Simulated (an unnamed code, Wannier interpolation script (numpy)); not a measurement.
**TiNb: Hall response under strain**

How sensitive is the Hall response of TiNb to the lattice?

Main program and level: unnamed code; PBE, plane waves, spinors with spin–orbit coupling; Wannier interpolation.

### 1. The starting structure

Symmetry: Cmmm, No. 65, orthorhombic system. The conventional cell has a = 3.282 Å, b = 4.636 Å, c = 4.646 Å, α = 90.00°, β = 90.00°, γ = 90.00°. Nearest to Ti lie 4 Ti at 2.84 Å and 4 Nb at 2.84 Å. Nb has 4 Nb at 2.84 Å and 4 Ti at 2.84 Å nearest. Farther neighbours are not listed.

The cell is taken from the Materials Project. The cell comes from a database of computed structures and need not be a phase that has been made.

### 2. SCF on spinors, the unnamed code

Without spin–orbit coupling the spin Hall conductivity of a non-magnetic crystal vanishes, so the run uses two-component states. It also sets the energy scale for the windows of the Wannier step. A path through the zone is solved too, as a test for the model.

input.yaml reads:

```yaml
crystal:
  lattice:
    - [1.64100443, -2.31804545, 0.0]
    - [1.64100443, 2.31804545, 0.0]
    - [0.0, 0.0, 4.64594597]
  atoms:
    - { symbol: Ti, position: [0.5, 0.5, 0.5] }
    - { symbol: Nb, position: [0.0, 0.0, 0.0] }
kpoints:
  mp_grid: { grid: [8, 8, 5] }
  band_path:
    path:
      - [0.0, 0.0, 0.0]
      - [-0.5, 0.5, 0.0]
      - [-0.3752897728, 0.6247102272, 0.0]
      - [0.3752897728, 0.3752897728, 0.0]
      - [0.0, 0.0, 0.0]
      - [0.0, 0.0, 0.5]
    npoints: 15
scf:
  occupations: { method: fermi_dirac, width: 0.05 }
  n_extra_bands: 29
  max_iter: 120
hamiltonian:
  xc: pbe
magnetization:
  noncollinear: true
  spin_orbit: true
output:
  write_bands: true
  eigenvalues: true
checkpoint:
  write: ck
```

Command:

```
> dft run input.yaml --threads 4 --pin off --max-ram 9216MiB --backend cpu --events-out ev --progress --plain --runs-dir out
```

Numbers of over 12 decimals in the logs are rounded to 6 here.

What it wrote:

```text
scf.n_extra_bands = 29 over 25 filled bands (N_el = 25.0): the run solves 54 bands
Engine: dft, x86_64-unknown-linux-gnu
Pseudopotentials: kind: paw_fr
Pseudopotential: Ti, paw_fr, valence charge 12, recommended cutoff 420 eV (normal), Ti.paw#standard-fr
Pseudopotential: Nb, paw_fr, valence charge 13, recommended cutoff 420 eV (normal), Nb.paw#standard-fr
Functional definition: PBE
[...]
k-point 0: bands = [... 21 lower, 14.3647, 16.2267, 16.2267, 16.2419, 16.2419, 16.2950, 16.2950, 17.1896, ... 25 higher]
  k-point 1: bands = [... 21 lower, 14.4771, 16.0959, 16.0959, 16.1320, 16.1320, 16.4843, 16.4843, 16.5565, ... 25 higher]
  k-point 2: bands = [... 21 lower, 14.7266, 15.3972, 15.3972, 15.7613, 15.7613, 16.0611, 16.0611, 17.4101, ... 25 higher]
  k-point 62: bands = [... 21 lower, 13.8752, 14.9714, 14.9714, 15.8158, 15.8158, 17.2515, 17.2515, 17.3297, ... 25 higher]
[key lines of the parts left out:]
SCF converged after 9 iterations
Magnetization: |M| = 0.0000 μB,  M = (+0.0000, +0.0000, +0.0000) μB
Free energy (F): -7052.968610 eV
Fermi energy:    15.516867 eV
```

The job ended after 4.4 s (4 threads of Intel Xeon 6975P-C (Granite Rapids), shared host; peak memory 0.65 GiB).

Numbers from this step:

```
Fermi energy : 15.52 eV
```

The run, held to time reversal, converged; its Fermi energy lies at 15.52 eV on this program's zero.

### 3. Overlaps and projections

The dense sums are done on a tight-binding model made from this coarse mesh. The frozen window covers the Fermi energy, where the model has to be best; the outer window reaches high to give the trial orbitals states to project on.

Trial orbitals: Ti 4s, Ti 4p, Ti 3d, Nb 5s, Nb 5p and Nb 4d (36 spinor functions). The windows are counted from the Fermi energy of the run before: outer to 36.7 eV above it, frozen to 3.0 eV.

input.yaml, the sections that differ from step 2:

```yaml
kpoints:
  mp_grid: { grid: [8, 8, 5] }
checkpoint:
  read: ck
output:
  wannier:
    kmesh: [5, 5, 3]
    projections:
      - { species: Ti, l: s, shell: 4 }
      - { species: Ti, l: p, shell: 4 }
      - { species: Ti, l: d, shell: 3 }
      - { species: Nb, l: s, shell: 5 }
      - { species: Nb, l: p, shell: 5 }
      - { species: Nb, l: d, shell: 4 }
    seedname: w
    disentanglement: { window: [9.44, 52.19], frozen_window: [9.44, 18.52] }
# crystal, scf, hamiltonian, magnetization: as in step 2
```

What it wrote:

```text
Ti: the file doesn't list 4p, so it is added from the neutral free atom; the dataset's partial waves leave at most 2.0e-3 of an orbital's norm unspanned inside its sphere
Nb: the file doesn't list 5p, so it is added from the neutral free atom; the dataset's partial waves leave at most 1.7e-3 of an orbital's norm unspanned inside its sphere
[...]
Crystal: 2 atoms, lattice volume = 35.346 Å³
[...]
k-point 0: bands = [... 21 lower, 14.3647, 16.2267, 16.2267, 16.2419, 16.2419, 16.2950, 16.2950, 17.1896, ... 25 higher]
  k-point 1: bands = [... 21 lower, 14.4771, 16.0960, 16.0960, 16.1320, 16.1320, 16.4843, 16.4843, 16.5565, ... 25 higher]
  k-point 2: bands = [... 21 lower, 14.7266, 15.3973, 15.3973, 15.7613, 15.7613, 16.0611, 16.0611, 17.4101, ... 25 higher]
  k-point 62: bands = [... 21 lower, 13.8752, 14.9715, 14.9715, 15.8158, 15.8158, 17.2515, 17.2515, 17.3297, ... 25 higher]
[key lines of the parts left out:]
SCF converged after 3 iterations
Magnetization: |M| = 0.0000 μB,  M = (+0.0000, +0.0000, +0.0000) μB
Free energy (F): -7052.968610 eV
Fermi energy:    15.516893 eV
```

Wall time 12 s (4 threads); peak memory 0.9 GiB.

The run wrote the overlaps, projections and energies for the next step.

### 4. Interpolation on dense meshes

The spin Berry curvature peaks sharply where spin–orbit coupling splits states near the Fermi energy, so the sum is repeated on finer meshes, and a temperature smooths the occupation step.

A script picks the subspace from the projections, lowers the spread by a short descent, and takes spin and orbital operators from the orthonormalised projections. Pairs of states closer than 0.02 eV are damped in the spin and orbital sums (the key broadening serves the optics alone). Meshes are rounded to multiples of the Wannier mesh, and the results are averaged over the point group, which imposes its zeros and equalities. The tops of the windows are set anew from the energies on the Wannier mesh. 

berry.in reads:

```
seed = w
model = projections
fermi_energy = 15.51687
temperature = 100
threads = 4
electrons = 9
meshes = 20 20 12  45 45 27  65 65 39
reduce_mesh = true
outer_window = 9.44 51.28
frozen_window = 9.44 18.52
subspace_iterations = 15
spread_steps = 150
start = atomic
broadening = 0.1
bands_file = bands.tsv
path = 0 0 0  -0.5 0.5 0  -0.37528977 0.62471023 0  0.37528977 0.37528977 0  0 0 0  0 0 0.5
check_window = 1.5
```

Command:

```
> python berry.py berry.in
```

What it wrote:

```text
Wannier interpolation of Berry-phase quantities

 bands 86, functions 36, k-points 75 (5 5 3), neighbours 8
 states in the outer window: 60 to 68; frozen: 10 to 20
 subspace: Omega_I = 33.2856 A^2 after 15 iterations; least singular value of the projections 4.05e-02; spread descent 150 steps; share on the trial orbitals 0.9858
 total spread 40.6093 A^2
   n      centre (A)                     spread (A^2)
   1    0.8629   -0.0019    2.3223     1.1842
   2    0.8534    0.0189    2.3276     1.1903
   3    1.6406    0.4376    1.7172     1.2375
   4    1.6409    0.3800    2.9596     1.2285
   5    2.4198   -0.0042    2.3210     1.1757
   6    2.4303    0.0184    2.3275     1.1750
[...]
sums are averaged over 16 operations of the point group (8 with time reversal)
 Fermi level of the model for 9 electrons at 100 K: 15.5177 eV (+1 meV from the typed one)

 bands on the path within 1.5 eV of the Fermi level: miss against the run's own, r.m.s. 21.0 meV, largest 108 meV (1062 levels)
 model ready after 17 s

 anomalous Hall conductivity at the Fermi level (S/cm)
   mesh            T = 0: yz          zx          xy    |  T: yz          zx          xy       seconds   points summed
   20   20   12          0.0         0.0         0.0  |         0.0         0.0         0.0       3.1      4800
   45   45   27          0.0         0.0         0.0  |         0.0         0.0         0.0       5.9      9375
   65   65   39          0.0         0.0         0.0  |         0.0         0.0         0.0      16.1     25725
 mesh 20 20 12: spin Hall z:xy x:yz y:zx     -68.5     174.8    -102.0; orbital    4193.4    4611.4    2635.9; Nernst   0.000   0.000   0.000
 mesh 45 45 27: spin Hall z:xy x:yz y:zx     -46.9     192.8      41.2; orbital    4322.5    4773.9    2664.5; Nernst   0.000   0.000   0.000
 mesh 65 65 39: spin Hall z:xy x:yz y:zx     -54.2     202.4      34.0; orbital    4436.7    4718.6    2636.5; Nernst   0.000   0.000   0.000
 largest part removed by the averaging on the shifted mesh 20 20 12 (noise of model and mesh): ahc 4, shc 228, ohc 207

 at the Fermi level, T = 100 K: states below 8.998, density of states 3.685 /eV a cell
[...]
plasma energies xx yy zz (eV):    6.643    6.242    6.104
[...]
spin Hall conductivity ((hbar/e) S/cm); rows current, columns field
   x         0.0        0.0        0.0
             0.0        0.0      202.4
             0.0     -179.0        0.0
   y         0.0        0.0       28.1
             0.0        0.0        0.0
            34.0        0.0        0.0
   z         0.0      -54.2        0.0
            31.1        0.0        0.0
             0.0        0.0        0.0
 orbital (atom-centred) Hall conductivity ((hbar/e) S/cm); rows current, columns field
   x         0.0        0.0        0.0
             0.0        0.0     4718.6
             0.0    -3908.9        0.0
   y         0.0        0.0    -2954.2
             0.0        0.0        0.0
          2636.5        0.0        0.0
   z         0.0     4436.7        0.0
         -4051.9        0.0        0.0
             0.0        0.0        0.0
[...]
done after 42 s
```

Wall time 43 s (4 threads); peak memory 0.43 GiB.

The model follows the run's bands within 1.5 eV of the Fermi energy to 21 meV r.m.s. and 108 meV at worst, inside the 50 and 400 meV that were set as limits.

On the meshes from coarse to fine the spin Hall component z:xy at 100 K reads -68, -47 and -54 (hbar/e) S/cm. The last step changes it by about 13 %, so the sum is not converged.

T = 100 K, mesh [65, 65, 39]. The spin Hall conductivity by shift of the Fermi energy, zero at the neutral filling; values in (hbar/e) S/cm:

| shift of the Fermi energy (eV) | z:xy | x:yz | y:zx |
| --- | --- | --- | --- |
| -1.50 | 164 | -5.8 | 50.7 |
| -1.35 | 90 | 51.3 | 9.8 |
| -1.20 | 292 | 222 | 214 |
| -1.05 | 139 | 298 | 250 |
| -0.95 | 21.3 | 197 | -32.5 |
| -0.80 | -87.7 | -89.2 | -122 |
| -0.65 | -372 | -81.7 | 0.5 |
| -0.50 | -181 | -86.7 | 23.6 |
| -0.35 | -167 | -144 | 80 |
| -0.20 | -116 | -494 | 157 |
| -0.05 | -51.3 | 15.9 | -4.1 |
| 0.00 | -54.2 | 202 | 34 |
| 0.05 | -88.3 | 215 | -49.9 |
| 0.20 | -161 | 17.3 | -66.2 |
| 0.35 | -503 | -50.5 | -36 |
| 0.50 | -337 | -94.3 | 2.9 |
| 0.65 | -220 | -90.1 | -160 |
| 0.80 | -388 | -290 | -346 |
| 0.95 | -279 | -284 | -311 |
| 1.05 | -262 | -272 | -296 |
| 1.20 | -202 | -240 | -206 |
| 1.35 | -231 | -247 | -193 |
| 1.50 | -205 | -216 | -195 |

### 5. Self-consistent run, the unnamed code

The cell is changed (volume strain +0.030, counted from the unstrained cell), and the chain is run anew.

The cell differs from the one that the last finished run ended in (a 2.840 → 2.868 Å, b 2.840 → 2.868 Å, c 4.646 → 4.692 Å).

input.yaml, the sections that differ from step 3:

```yaml
crystal:
  lattice:
    - [1.65725306, -2.34099789, 0.0]
    - [1.65725306, 2.34099789, 0.0]
    - [0.0, 0.0, 4.69194843]
  atoms:
    - { symbol: Ti, position: [0.5, 0.5, 0.5] }
    - { symbol: Nb, position: [0.0, 0.0, 0.0] }
kpoints:
  mp_grid: { grid: [8, 8, 5] }
  band_path:
    path:
      - [0.0, 0.0, 0.0]
      - [-0.5, 0.5, 0.0]
      - [-0.3752897733, 0.6247102267, 0.0]
      - [0.3752897733, 0.3752897733, 0.0]
      - [0.0, 0.0, 0.0]
      - [0.0, 0.0, 0.5]
    npoints: 15
output:
  write_bands: true
  eigenvalues: true
checkpoint:
  write: ck
# scf, hamiltonian, magnetization: as in step 3
```

Command:

```
> dft run input.yaml --threads 4 --pin off --max-ram 9216MiB --backend cpu --events-out ev --progress --plain --runs-dir out
```

What it wrote:

```text
[...]
Crystal: 2 atoms, lattice volume = 36.406 Å³
Basis set: ecut = 420 eV, 729 PW (Γ)
Bands: 54, of which v1, the nominal top of the filled ones, is band 25 counted from 1 (24 counted from 0)
Symmetry: 8 space group operations + 8 with time reversal
[...]
k-points: 63 of 320
Projection manifold: j_resolved (fully-relativistic pseudo-atomic orbitals)
[...]
k-point 0: bands = [... 21 lower, 13.8979, 15.6872, 15.6872, 15.7012, 15.7012, 15.7540, 15.7540, 16.5498, ... 25 higher]
  k-point 1: bands = [... 21 lower, 14.0065, 15.5596, 15.5596, 15.5865, 15.5865, 15.8867, 15.8867, 16.0050, ... 25 higher]
  k-point 2: bands = [... 21 lower, 14.2474, 14.8689, 14.8689, 15.2409, 15.2409, 15.5236, 15.5236, 16.8253, ... 25 higher]
  k-point 62: bands = [... 21 lower, 13.4139, 14.4590, 14.4590, 15.2926, 15.2926, 16.6781, 16.6781, 16.7480, ... 25 higher]
[key lines of the parts left out:]
SCF converged after 9 iterations
Magnetization: |M| = 0.0000 μB,  M = (+0.0000, +0.0000, +0.0000) μB
Free energy (F): -7052.951032 eV
Fermi energy:    14.993723 eV
```

Run time: 4.4 s. Hardware: 4 threads; peak memory 0.66 GiB; 17 s of CPU time.

Read from the output:

- Fermi energy: 14.99 eV

The run, held to time reversal, converged; its Fermi energy lies at 14.99 eV on this program's zero.

### 6. Wannier functions

The Wannier step is made anew for this run.

Trial orbitals: Ti 4s, Ti 4p, Ti 3d, Nb 5s, Nb 5p and Nb 4d (36 spinor functions). The windows are counted from the Fermi energy of the run before: outer to 36.0 eV above it, frozen to 3.0 eV.

input.yaml, the sections that differ from step 5:

```yaml
kpoints:
  mp_grid: { grid: [8, 8, 5] }
checkpoint:
  read: ck
output:
  wannier:
    kmesh: [5, 5, 3]
    projections:
      - { species: Ti, l: s, shell: 4 }
      - { species: Ti, l: p, shell: 4 }
      - { species: Ti, l: d, shell: 3 }
      - { species: Nb, l: s, shell: 5 }
      - { species: Nb, l: p, shell: 5 }
      - { species: Nb, l: d, shell: 4 }
    seedname: w
    disentanglement: { window: [8.97, 50.95], frozen_window: [8.97, 17.99] }
# crystal, scf, hamiltonian, magnetization: as in step 5
```

What it wrote:

```text
[...]
Crystal: 2 atoms, lattice volume = 36.406 Å³
Basis set: ecut = 420 eV, 729 PW (Γ)
Bands: 54, of which v1, the nominal top of the filled ones, is band 25 counted from 1 (24 counted from 0)
Symmetry: 8 space group operations + 8 with time reversal
[...]
k-points: 63 of 320
Projection manifold: j_resolved (fully-relativistic pseudo-atomic orbitals)
[...]
k-point 0: bands = [... 21 lower, 13.8979, 15.6872, 15.6872, 15.7012, 15.7012, 15.7540, 15.7540, 16.5498, ... 25 higher]
  k-point 1: bands = [... 21 lower, 14.0065, 15.5596, 15.5596, 15.5865, 15.5865, 15.8867, 15.8867, 16.0050, ... 25 higher]
  k-point 2: bands = [... 21 lower, 14.2474, 14.8690, 14.8690, 15.2410, 15.2410, 15.5236, 15.5236, 16.8254, ... 25 higher]
  k-point 62: bands = [... 21 lower, 13.4139, 14.4590, 14.4590, 15.2926, 15.2926, 16.6782, 16.6782, 16.7480, ... 25 higher]
[key lines of the parts left out:]
SCF converged after 3 iterations
Magnetization: |M| = 0.0000 μB,  M = (+0.0000, +0.0000, +0.0000) μB
Free energy (F): -7052.951032 eV
Fermi energy:    14.993741 eV
```

Wall time 13 s (4 threads); peak memory 0.91 GiB; 40 s of CPU time.

The run wrote the overlaps, projections and energies for the next step.

### 7. Sums over the zone

The script again builds its own model from the overlaps and sums it.

berry.in reads:

```
seed = w
model = projections
fermi_energy = 14.99372
temperature = 100
threads = 4
electrons = 9
meshes = 20 20 12  45 45 27  65 65 39
reduce_mesh = true
outer_window = 8.97 50.07
frozen_window = 8.97 17.99
subspace_iterations = 15
spread_steps = 150
start = atomic
broadening = 0.2
bands_file = bands.tsv
path = 0 0 0  -0.5 0.5 0  -0.37528977 0.62471023 0  0.37528977 0.37528977 0  0 0 0  0 0 0.5
check_window = 1.5
```

Command:

```
> python berry.py berry.in
```

What it wrote:

```text
Wannier interpolation of Berry-phase quantities

 bands 86, functions 36, k-points 75 (5 5 3), neighbours 8
 states in the outer window: 60 to 68; frozen: 12 to 20
 subspace: Omega_I = 33.5900 A^2 after 15 iterations; least singular value of the projections 4.29e-02; spread descent 150 steps; share on the trial orbitals 0.9864
 total spread 41.4187 A^2
   n      centre (A)                     spread (A^2)
   1    0.8591   -0.0214    2.3372     1.1956
   2    2.4490   -0.0217    2.3528     1.1958
   3    1.6579    0.1752    1.6304     1.2994
   4    1.6601    0.2568    3.0071     1.2311
   5    2.4517   -0.0213    2.3370     1.1987
   6    0.8649   -0.0153    2.3518     1.1953
[...]
sums are averaged over 16 operations of the point group (8 with time reversal)
 Fermi level of the model for 9 electrons at 100 K: 14.9896 eV (-4 meV from the typed one)

 bands on the path within 1.5 eV of the Fermi level: miss against the run's own, r.m.s. 17.2 meV, largest 96 meV (1087 levels)
 model ready after 17 s

 anomalous Hall conductivity at the Fermi level (S/cm)
   mesh            T = 0: yz          zx          xy    |  T: yz          zx          xy       seconds   points summed
   20   20   12          0.0         0.0         0.0  |         0.0         0.0         0.0       3.0      4800
   45   45   27          0.0         0.0         0.0  |         0.0         0.0         0.0       5.8      9375
   65   65   39          0.0         0.0         0.0  |         0.0         0.0         0.0      15.6     25725
 mesh 20 20 12: spin Hall z:xy x:yz y:zx     -48.7     280.3      16.5; orbital    4129.8    4733.9    2467.7; Nernst   0.000   0.000   0.000
 mesh 45 45 27: spin Hall z:xy x:yz y:zx     -10.2     169.4     -35.0; orbital    4247.3    4740.6    2501.2; Nernst   0.000   0.000   0.000
 mesh 65 65 39: spin Hall z:xy x:yz y:zx     -28.0     180.6      -8.9; orbital    4333.6    4771.4    2466.0; Nernst   0.000   0.000   0.000
 largest part removed by the averaging on the shifted mesh 20 20 12 (noise of model and mesh): ahc 39, shc 358, ohc 111

 at the Fermi level, T = 100 K: states below 8.998, density of states 3.870 /eV a cell
[...]
plasma energies xx yy zz (eV):    6.544    6.043    5.917
[...]
spin Hall conductivity ((hbar/e) S/cm); rows current, columns field
   x         0.0        0.0        0.0
             0.0        0.0      180.6
             0.0     -164.9        0.0
   y         0.0        0.0       44.0
             0.0        0.0        0.0
            -8.9        0.0        0.0
   z         0.0      -28.0        0.0
            20.8        0.0        0.0
             0.0        0.0        0.0
 orbital (atom-centred) Hall conductivity ((hbar/e) S/cm); rows current, columns field
   x         0.0        0.0        0.0
             0.0        0.0     4771.4
             0.0    -3902.0        0.0
   y         0.0        0.0    -2915.8
             0.0        0.0        0.0
          2466.0        0.0        0.0
   z         0.0     4333.6        0.0
         -4176.1        0.0        0.0
             0.0        0.0        0.0
[...]
done after 41 s
```

Run time: 41 s. Hardware: 4 threads; peak memory 0.44 GiB.

The model follows the run's bands within 1.5 eV of the Fermi energy to 17 meV r.m.s. and 96 meV at worst, inside the 50 and 400 meV that were set as limits.

On the meshes from coarse to fine the spin Hall component z:xy at 100 K reads -49, -10 and -28 (hbar/e) S/cm. The value is small, and the last step changes it by about 18.

(Part 1 of 2 ends here.)

[Logs and program files are shortened in this print: banners, set-up blocks, solver, clock and traceback lines can be left out without a mark of their own.]

[Logs are printed without paths, hosts, clocks, repeated set-up lines and the standing remarks that a program may print on its own settings, such as how far it seeks lower states.]

[Hosts, paths, dates, database ids (printed as entryN), source tags and the programs' standing remarks are cut or masked in the printed files.]

[Where a cell is said to come from a database of computed structures, the database is the Materials Project.]

[Lattice constants of own cells that a recipe calls measured were typed without a cited source.]
